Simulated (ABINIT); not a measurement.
# AgCl (Pm-3m): G0W0 with ABINIT, start to end

Aim: the G0W0 gap of AgCl (Pm-3m) on LDA, step by step.

Program: ABINIT 10.8.3. Level of theory: LDA and many-body steps on it, plane waves. Results are calculated unless marked as measured.

## Step 1: The structure

The structure is cubic, space group Pm-3m (No. 221). Conventional cell: a = 3.434 Å, b = 3.434 Å, c = 3.434 Å, α = 90.00°, β = 90.00°, γ = 90.00°. Nearest to Ag lie 8 Cl at 2.97 Å. Nearest to Cl lie 8 Ag at 2.97 Å. Farther neighbours and most contacts between anions are not listed.

The cell and positions are those that the Materials Project relaxed with its own functionals (PBE, PBE+U or r2SCAN), kept fixed. This is not the form that AgCl usually takes at ambient conditions.

## Step 2: Ground state

This step: ABINIT 10.8.3; DFT, LDA, plane waves, norm-conserving pseudopotentials.

The ground-state density comes first.

The input, run.abi:

```
acell 3*1.0 Angstrom
rprim 
  3.433973000000 0.000000000000 0.000000000000
  0.000000000000 3.433973000000 0.000000000000
  0.000000000000 0.000000000000 3.433973000000
ntypat 2
znucl 47 17
natom 2
typat 1 2
xred 
  0.000000000000 0.000000000000 0.000000000000
  0.500000000000 0.500000000000 0.500000000000
pp_dirpath "pseudos"
pseudos "Ag.upf, Cl.upf"
ecut 39
ngkpt 6 6 6
nshiftk 1
shiftk 0 0 0
kptopt 1
chksymbreak 0
nband 18
occopt 1
tolvrs 1e-10
nstep 60
prtwf 0
optforces 0
optstress 0
indata_prefix "in"
outdata_prefix "out"
tmpdata_prefix "tmp"
```

Launch:

```
OMP_NUM_THREADS=1 mpirun -n 4 abinit run.abi > log
```

Numbers of over 12 decimals in the logs are rounded to 6 here.

What it wrote:

```text
.Version 10.8.3 of ABINIT. v10.8.2 released Aug 2026.

 Symmetries : space group Pm -3 m (#221); Bravais cP (primitive cubic)
================================================================================
 Values of the parameters that define the memory need of the present run
     intxc =       0    ionmov =       0      iscf =       7    lmnmax =       6
     lnmax =       6     mgfft =      40  mpssoang =       3    mqgrid =    3001
     natom =       2  nloc_mem =       1    nspden =       1   nspinor =       1
    nsppol =       1      nsym =      48    n1xccc =    2501    ntypat =       2
    occopt =       1   xclevel =       1
-    mband =          18        mffmem =           1         mkmem =           5
       mpw =        3200          nfft =       64000          nkpt =          20
================================================================================
  Rough estimation (10% accuracy) of disk space for files :
================================================================================

--------------------------------------------------------------------------------
------------- Echo of variables that govern the present computation ------------
--------------------------------------------------------------------------------
 -outvars: echo values of preprocessed input variables --------
            acell      1.8897261259E+00  1.8897261259E+00  1.8897261259E+00 Bohr

      chksymbreak           0
             ecut      3.90000000E+01 Hartree
-          fftalg         312

              ixc       -1012
              kpt      0.00000000E+00  0.00000000E+00  0.00000000E+00
                       1.66666667E-01  0.00000000E+00  0.00000000E+00
                       3.33333333E-01  0.00000000E+00  0.00000000E+00
                       5.00000000E-01  0.00000000E+00  0.00000000E+00
                       1.66666667E-01  1.66666667E-01  0.00000000E+00
                       3.33333333E-01  1.66666667E-01  0.00000000E+00
                       5.00000000E-01  1.66666667E-01  0.00000000E+00
                       3.33333333E-01  3.33333333E-01  0.00000000E+00
                       5.00000000E-01  3.33333333E-01  0.00000000E+00
   [... 9 further rows ...]
                       5.00000000E-01  5.00000000E-01  3.33333333E-01
                       5.00000000E-01  5.00000000E-01  5.00000000E-01
         kptrlatt        6    0    0      0    6    0      0    0    6
          kptrlen      3.89356110E+01
P           mkmem           5
            natom           2
            nband          18
            ngfft          40      40      40
             nkpt          20
            nstep          60
             nsym          48
           ntypat           2
              occ      2.000000  2.000000  2.000000  2.000000  2.000000  2.000000
                       2.000000  2.000000  2.000000  2.000000  2.000000  2.000000
                       2.000000  0.000000  0.000000  0.000000  0.000000  0.000000
        optforces           0
        optstress           0
            prtwf           0
            rprim      3.4339730000E+00  0.0000000000E+00  0.0000000000E+00
[...]
spgroup         221

           tolvrs      1.00000000E-10

             xred      0.0000000000E+00  0.0000000000E+00  0.0000000000E+00
[...]
znucl       47.00000   17.00000

================================================================================

 chkinp: Checking input parameters for consistency.

================================================================================
== DATASET  1 ==================================================================
-   mpi_nproc: 4, omp_nthreads: 1 (-1 if OMP is not activated)

--- !DatasetInfo
iteration_state: {dtset: 1, }
dimensions: {natom: 2, nkpt: 20, mband: 18, nsppol: 1, nspinor: 1, nspden: 1, mpw: 3200, }
cutoff_energies: {ecut:  39.0, pawecutdg:  -1.0, }
electrons: {nelect:   2.60000000E+01, charge:   0.00000000E+00, occopt:   1.00000000E+00, tsmear:   1.00000000E-02, }

 Real(R)+Recip(G) space primitive vectors, cartesian coordinates (Bohr,Bohr^-1):
 R(1)=  6.4892685  0.0000000  0.0000000  G(1)=  0.1541006  0.0000000  0.0000000
 R(2)=  0.0000000  6.4892685  0.0000000  G(2)=  0.0000000  0.1541006  0.0000000
 R(3)=  0.0000000  0.0000000  6.4892685  G(3)=  0.0000000  0.0000000  0.1541006
 Unit cell volume ucvol=  2.7326703E+02 bohr^3
 Angles (23,13,12)=  9.00000000E+01  9.00000000E+01  9.00000000E+01 degrees

 getcut: wavevector=  0.0000  0.0000  0.0000  ngfft=  40  40  40
         ecut(hartree)=     39.000   => boxcut(ratio)=   2.19264

--- Pseudopotential description ------------------------------------------------
- Ag Generated using ONCVPSP code by D. R. Hamann
- 47.00000  19.00000  180309                  znucl, zion, pspdat
12 -1012 2 -1 1484                            pspcod,pspxc,lmax,lloc,mmax
     nproj     2     2     2
  pspatm : epsatm=   27.75151743
         --- l  ekb(1:nproj) -->
[...]
pspatm: atomic psp has been read  and splines computed

- Cl Generated using ONCVPSP code by D. R. Hamann
- 17.00000   7.00000  180309                  znucl, zion, pspdat
12 -1012 2 -1 1016                            pspcod,pspxc,lmax,lloc,mmax
     nproj     2     2     2
  pspatm : epsatm=    8.88507506
         --- l  ekb(1:nproj) -->
[...]
2   -2.920207   -0.831515
 pspatm: atomic psp has been read  and splines computed

   9.52551405E+02                                ecore*ucvol(ha*bohr**3)
--------------------------------------------------------------------------------

_setup2: Arith. and geom. avg. npw (full set) are    3180.319    3180.308

================================================================================

--- !BeginCycle
iteration_state: {dtset: 1, }
solver: {iscf: 7, nstep: 60, nline: 4, wfoptalg: 0, }
tolerances: {tolvrs: 1.00E-10, }

     iter   Etot(hartree)      deltaE(h)  residm     vres2
 ETOT  1  -171.24641401052    -1.712E+02 1.641E-01 1.304E+02
 ETOT  2  -171.39524715183    -1.488E-01 4.577E-03 1.900E+01
 ETOT  3  -171.39802623190    -2.779E-03 6.507E-04 5.932E-01
 ETOT  4  -171.39805001805    -2.379E-05 3.490E-04 2.089E-01
 ETOT  5  -171.39810760690    -5.759E-05 8.060E-05 1.037E-03
 ETOT  6  -171.39810790868    -3.018E-07 4.111E-05 2.289E-05
 ETOT  7  -171.39810791571    -7.025E-09 1.614E-05 1.027E-07
 ETOT  8  -171.39810791574    -3.556E-11 1.038E-05 1.852E-09
 ETOT  9  -171.39810791574     2.188E-12 6.998E-06 3.845E-12

 At SCF step    9       vres2   =  3.85E-12 < tolvrs=  1.00E-10 =>converged.

--- !ResultsGS
iteration_state: {dtset: 1, }
comment   : Summary of ground state results
lattice_vectors:
- [  6.4892685,   0.0000000,   0.0000000, ]
- [  0.0000000,   6.4892685,   0.0000000, ]
- [  0.0000000,   0.0000000,   6.4892685, ]
lattice_lengths: [   6.48927,    6.48927,    6.48927, ]
lattice_angles: [ 90.000,  90.000,  90.000, ] # degrees, (23, 13, 12)
lattice_volume:   2.7326703E+02
convergence: {deltae:  2.188E-12, res2:  3.845E-12, residm:  6.998E-06, diffor:  0.000E+00, }
etotal    :  -1.71398108E+02
entropy   :   0.00000000E+00
fermie    :   1.65894675E-01
cartesian_stress_tensor: null
pressure_GPa: null
xred      :
- [  0.0000E+00,   0.0000E+00,   0.0000E+00, Ag]
- [  5.0000E-01,   5.0000E-01,   5.0000E-01, Cl]
cartesian_forces: null
force_length_stats: {min: null, max: null, mean: null, }

 Integrated electronic density in atomic spheres:
 ------------------------------------------------
 Atom  Sphere_radius  Integrated_density
    1        2.00000         16.33034650
    2        2.00000          4.96990312
================================================================================

 ----iterations are completed or convergence reached----

 Mean square residual over all n,k,spin=   24.812E-09; max=  69.979E-07
 reduced coordinates (array xred) for    2 atoms
       0.000000000000      0.000000000000      0.000000000000
       0.500000000000      0.500000000000      0.500000000000
 rms dE/dt=  0.0000E+00; max dE/dt=  0.0000E+00; dE/dt below (all hartree)
    1       0.000000000000      0.000000000000      0.000000000000
    2       0.000000000000      0.000000000000      0.000000000000

 cartesian coordinates (angstrom) at end:
    1      0.000000     0.000000     0.000000
    2      1.716986     1.716986     1.716986
 length scales=  1.889726125908  1.889726125908  1.889726125908 bohr
              =  1.000000000000  1.000000000000  1.000000000000 angstroms
 prteigrs : about to open file out_EIG
 Fermi (or HOMO) energy (hartree) =   0.16589   Average Vxc (hartree)=  -0.40974
 Eigenvalues (hartree) for nkpt=  20  k points:
 kpt#   1, nband= 18, wtk=  0.00463, kpt=  0.0000  0.0000  0.0000 (reduced coord)
  -3.12359   -1.78529   -1.78529   -1.78529   -0.36749    0.06254    0.06254    0.09791
   0.09791    0.09791    0.11025    0.11025    0.11025    0.17593    0.50299    0.50299
   0.65603    0.65603
 prteigrs : prtvol=0 or 1, do not print more k-points.

--- !EnergyTerms
iteration_state     : {dtset: 1, }
comment             : Components of total free energy in Hartree
kinetic             :  5.87074057535134E+01
hartree             :  4.83131913912511E+01
xc                  : -2.74551242514876E+01
Ewald energy        : -1.06067959427003E+02
psp_core            :  3.48578977212066E+00
local_psp           : -1.48207366713689E+02
non_local_psp       : -1.74044440446018E-01
total_energy        : -1.71398107915740E+02
total_energy_eV     : -4.66398011632553E+03
band_energy         : -1.63105656619984E+01

== END DATASET(S) ==============================================================
================================================================================

 -outvars: echo values of variables after computation  --------
           etotal     -1.7139810792E+02
            nband          18
             nkpt          20
          spgroup         221
 [... the other variables as echoed above ...]

 Calculation completed.
```

Elapsed: 8.7 s, on 4 MPI ranks of Arm Neoverse V2, shared host; peak memory 0.33 GiB; 34 s of CPU time.

This step gave:

- total energy: -4663.9801 eV
- gap: 0.2732 eV
- k of the valence top: 0.5, 0, 0
- k of the conduction bottom: 0, 0, 0
- least direct gap: 1.787 eV

The gap is indirect, with the least direct gap 1.51 eV higher.

## Step 3: Bands along the symmetry lines

Levels along a band path, at the cheap level, show where the edges lie and whether the meshes to come will hold them.

The input, run.abi:

```
acell 3*1.0 Angstrom
rprim 
  3.433973000000 0.000000000000 0.000000000000
  0.000000000000 3.433973000000 0.000000000000
  0.000000000000 0.000000000000 3.433973000000
ntypat 2
znucl 47 17
natom 2
typat 1 2
xred 
  0.000000000000 0.000000000000 0.000000000000
  0.500000000000 0.500000000000 0.500000000000
pp_dirpath "pseudos"
pseudos "Ag.upf, Cl.upf"
ecut 39
iscf -2
irdden 1
kptopt 0
nkpt 50
kpt 
  0.00000000 0.00000000 0.00000000
  0.00000000 0.06250000 0.00000000
  0.00000000 0.12500000 0.00000000
  0.00000000 0.18750000 0.00000000
  0.00000000 0.25000000 0.00000000
  0.00000000 0.31250000 0.00000000
  0.00000000 0.37500000 0.00000000
  0.00000000 0.43750000 0.00000000
  0.00000000 0.50000000 0.00000000
  0.06250000 0.50000000 0.00000000
  0.12500000 0.50000000 0.00000000
  0.18750000 0.50000000 0.00000000
  0.25000000 0.50000000 0.00000000
  0.31250000 0.50000000 0.00000000
  0.37500000 0.50000000 0.00000000
  0.43750000 0.50000000 0.00000000
  0.50000000 0.50000000 0.00000000
  0.43750000 0.43750000 0.00000000
  0.37500000 0.37500000 0.00000000
  0.31250000 0.31250000 0.00000000
  0.25000000 0.25000000 0.00000000
  0.18750000 0.18750000 0.00000000
  0.12500000 0.12500000 0.00000000
  0.06250000 0.06250000 0.00000000
  0.00000000 0.00000000 0.00000000
  0.06250000 0.06250000 0.06250000
  0.12500000 0.12500000 0.12500000
  0.18750000 0.18750000 0.18750000
  0.25000000 0.25000000 0.25000000
  0.31250000 0.31250000 0.31250000
  0.37500000 0.37500000 0.37500000
  0.43750000 0.43750000 0.43750000
  0.50000000 0.50000000 0.50000000
  0.43750000 0.50000000 0.43750000
  0.37500000 0.50000000 0.37500000
  0.31250000 0.50000000 0.31250000
  0.25000000 0.50000000 0.25000000
  0.18750000 0.50000000 0.18750000
  0.12500000 0.50000000 0.12500000
  0.06250000 0.50000000 0.06250000
  0.00000000 0.50000000 0.00000000
  0.50000000 0.50000000 0.50000000
  0.50000000 0.50000000 0.43750000
  0.50000000 0.50000000 0.37500000
  0.50000000 0.50000000 0.31250000
  0.50000000 0.50000000 0.25000000
  0.50000000 0.50000000 0.18750000
  0.50000000 0.50000000 0.12500000
  0.50000000 0.50000000 0.06250000
  0.50000000 0.50000000 0.00000000
istwfk *1
nband 20
nbdbuf 2
tolwfr 1e-08
nstep 40
prtwf 0
prtvol 0
indata_prefix "in"
outdata_prefix "out"
tmpdata_prefix "tmp"
```

What it wrote:

```text
.Version 10.8.3 of ABINIT. v10.8.2 released Aug 2026.

 Symmetries : space group Pm -3 m (#221); Bravais cP (primitive cubic)
[... echo of the input left out ...]
== DATASET  1 ==================================================================
-   mpi_nproc: 4, omp_nthreads: 1 (-1 if OMP is not activated)

--- !DatasetInfo
iteration_state: {dtset: 1, }
dimensions: {natom: 2, nkpt: 50, mband: 20, nsppol: 1, nspinor: 1, nspden: 1, mpw: 3202, }
cutoff_energies: {ecut:  39.0, pawecutdg:  -1.0, }
electrons: {nelect:   2.60000000E+01, charge:   0.00000000E+00, occopt:   1.00000000E+00, tsmear:   1.00000000E-02, }

 Real(R)+Recip(G) space primitive vectors, cartesian coordinates (Bohr,Bohr^-1):
 R(1)=  6.4892685  0.0000000  0.0000000  G(1)=  0.1541006  0.0000000  0.0000000
 R(2)=  0.0000000  6.4892685  0.0000000  G(2)=  0.0000000  0.1541006  0.0000000
 R(3)=  0.0000000  0.0000000  6.4892685  G(3)=  0.0000000  0.0000000  0.1541006
 Unit cell volume ucvol=  2.7326703E+02 bohr^3
 Angles (23,13,12)=  9.00000000E+01  9.00000000E+01  9.00000000E+01 degrees

 getcut: wavevector=  0.0000  0.0000  0.0000  ngfft=  40  40  40
         ecut(hartree)=     39.000   => boxcut(ratio)=   2.19264

--- Pseudopotential description ------------------------------------------------
- Ag Generated using ONCVPSP code by D. R. Hamann
- 47.00000  19.00000  180309                  znucl, zion, pspdat
12 -1012 2 -1 1484                            pspcod,pspxc,lmax,lloc,mmax
     nproj     2     2     2
  pspatm : epsatm=   27.75151743
         --- l  ekb(1:nproj) -->
             0    9.563916   -0.377404
             1    3.385278   -0.142579
             2   -1.707172   -0.417657
 pspatm: atomic psp has been read  and splines computed

- Cl Generated using ONCVPSP code by D. R. Hamann
- 17.00000   7.00000  180309                  znucl, zion, pspdat
12 -1012 2 -1 1016                            pspcod,pspxc,lmax,lloc,mmax
     nproj     2     2     2
  pspatm : epsatm=    8.88507506
         --- l  ekb(1:nproj) -->
[...]
pspatm: atomic psp has been read  and splines computed

--------------------------------------------------------------------------------

================================================================================
 prteigrs : about to open file out_EIG
 Non-SCF case, kpt    1 (  0.00000  0.00000  0.00000), residuals and eigenvalues=
  8.73E-09  1.36E-09  1.45E-09  3.43E-09  6.04E-09  3.52E-09  4.82E-09  2.31E-09
  2.38E-09  5.95E-09  1.64E-09  4.50E-09  6.01E-09  6.63E-09  4.25E-09  7.33E-09
  2.32E-09  4.03E-09  1.17E-08  4.82E-09
 -3.1236E+00 -1.7853E+00 -1.7853E+00 -1.7853E+00 -3.6749E-01  6.2544E-02
  6.2544E-02  9.7912E-02  9.7912E-02  9.7912E-02  1.1025E-01  1.1025E-01
  1.1025E-01  1.7593E-01  5.0299E-01  5.0299E-01  6.5603E-01  6.5603E-01
  6.5603E-01  7.4541E-01
 Non-SCF case, kpt    2 (  0.00000  0.06250  0.00000), residuals and eigenvalues=
[...]
6.5100E-01  7.4781E-01
 Non-SCF case, kpt    3 (  0.00000  0.12500  0.00000), residuals and eigenvalues=
[...]
6.01E-09  9.58E-09  8.94E-09  4.38E-04
[...]
6.4191E-01  7.4484E-01
[...]
Non-SCF case, kpt   49 (  0.50000  0.50000  0.06250), residuals and eigenvalues=
[...]
6.6453E-01  6.8810E-01
 Non-SCF case, kpt   50 (  0.50000  0.50000  0.00000), residuals and eigenvalues=
[...]
3.2347E-02  7.0944E-02  8.6082E-02  8.7102E-02  8.7102E-02  1.0925E-01
  1.3401E-01  2.5852E-01  4.8446E-01  4.8446E-01  5.4569E-01  6.5585E-01
  6.5585E-01  7.1368E-01

--- !ResultsGS
iteration_state: {dtset: 1, }
comment   : Summary of ground state results
lattice_vectors:
- [  6.4892685,   0.0000000,   0.0000000, ]
- [  0.0000000,   6.4892685,   0.0000000, ]
- [  0.0000000,   0.0000000,   6.4892685, ]
lattice_lengths: [   6.48927,    6.48927,    6.48927, ]
lattice_angles: [ 90.000,  90.000,  90.000, ] # degrees, (23, 13, 12)
lattice_volume:   2.7326703E+02
convergence: {deltae:  0.000E+00, res2:  0.000E+00, residm:  9.978E-09, diffor:  0.000E+00, }
etotal    :  -1.71398108E+02
entropy   :   0.00000000E+00
fermie    :   1.65894675E-01
cartesian_stress_tensor: null
pressure_GPa: null
xred      :
- [  0.0000E+00,   0.0000E+00,   0.0000E+00, Ag]
- [  5.0000E-01,   5.0000E-01,   5.0000E-01, Cl]
cartesian_forces: null
force_length_stats: {min: null, max: null, mean: null, }

 Integrated electronic density in atomic spheres:
 ------------------------------------------------
 Atom  Sphere_radius  Integrated_density
[...]
================================================================================

 ----iterations are completed or convergence reached----

 Mean square residual over all n,k,spin=   51.384E-10; max=  99.780E-10
 reduced coordinates (array xred) for    2 atoms
       0.000000000000      0.000000000000      0.000000000000
       0.500000000000      0.500000000000      0.500000000000

 cartesian coordinates (angstrom) at end:
[...]
length scales=  1.889726125908  1.889726125908  1.889726125908 bohr
              =  1.000000000000  1.000000000000  1.000000000000 angstroms
 prteigrs : about to open file out_EIG
 Eigenvalues (hartree) for nkpt=  50  k points:
 kpt#   1, nband= 20, wtk=  1.00000, kpt=  0.0000  0.0000  0.0000 (reduced coord)
[...]
kpt#   2, nband= 20, wtk=  1.00000, kpt=  0.0000  0.0625  0.0000 (reduced coord)
[...]
kpt#   3, nband= 20, wtk=  1.00000, kpt=  0.0000  0.1250  0.0000 (reduced coord)
[...]
kpt#  49, nband= 20, wtk=  1.00000, kpt=  0.5000  0.5000  0.0625 (reduced coord)
[...]
0.55160    0.66453    0.66453    0.68810
 kpt#  50, nband= 20, wtk=  1.00000, kpt=  0.5000  0.5000  0.0000 (reduced coord)
  -3.12356   -1.78562   -1.78562   -1.78524   -0.33844    0.03235    0.03235    0.07094
   0.08608    0.08710    0.08710    0.10925    0.13401    0.25852    0.48446    0.48446
   0.54569    0.65585    0.65585    0.71368

== END DATASET(S) ==============================================================
================================================================================

 -outvars: echo values of variables after computation  --------
            nband          20
             nkpt          50
          spgroup         221
 [... the other variables as echoed above ...]

 Calculation completed.
```

It took 11 s on 4 MPI ranks; peak memory 0.34 GiB.

Numbers from this step:

```yaml
gap: 0.2732 eV
k_of_the_valence_top: 0, 0.5, 0
k_of_the_conduction_bottom: 0, 0, 0
least_direct_gap: 1.787 eV
```

The gap is 0.273 eV, as in the run before at this level.

The electronic bands at the labelled points (eV, zero at the top of the highest filled band):

```csv
point,band 10,band 11,band 12,band 13,band 14,band 15,band 16,band 17
Γ,-1.85,-1.51,-1.51,-1.51,0.27,9.17,9.17,13.34
halfway,-1.94,-1.82,-0.57,-0.57,2.25,8.36,9.16,11.08
X,-1.80,-1.47,0.00,0.00,4.62,5.28,9.14,9.69
halfway,-1.98,-1.52,-1.39,-0.35,3.79,6.51,9.24,10.50
M,-2.14,-2.14,-1.54,-0.87,2.52,8.67,8.67,10.33
halfway,-2.00,-1.66,-1.57,-0.42,3.49,7.51,9.28,10.58
Γ,-1.85,-1.51,-1.51,-1.51,0.27,9.17,9.17,13.34
halfway,-2.19,-1.98,-0.80,-0.80,3.68,8.04,8.04,9.99
R,-1.52,-0.19,-0.19,-0.19,4.51,4.51,4.51,6.39
halfway,-2.01,-1.90,-1.34,-0.16,3.79,6.66,6.74,11.96
X,-1.80,-1.47,0.00,0.00,4.62,5.28,9.14,9.69
jump to R,-1.52,-0.19,-0.19,-0.19,4.51,4.51,4.51,6.39
halfway,-1.53,-1.20,-1.20,-0.38,3.03,6.34,6.34,10.12
M,-2.14,-2.14,-1.54,-0.87,2.52,8.67,8.67,10.33
```

(Part 1 of 2 ends here.)

[Paths, hosts, dates, memory and timing lines, banners, echoed tables and standing remarks are left out of the program output.]

[Logs are printed without paths, hosts, clocks, repeated set-up lines and the standing remarks that a program may print on its own settings, such as how far it seeks lower states.]

[Runs of the session that timed out or met a known fault of the program may be left out.]

[Hosts, paths, dates, database ids (printed as entryN), source tags and the programs' standing remarks are cut or masked in the printed files.]

[G0W0 gaps are taken among the corrected bands and points alone; a level outside them can change the order at an edge.]

[Where the unnamed code stands beside ABINIT at settings called matched, ABINIT's density can come from a denser mesh and the files from another edition; pairs whose starting gaps differed by over 0.03 eV were left out, so agreement reads better than it is.]
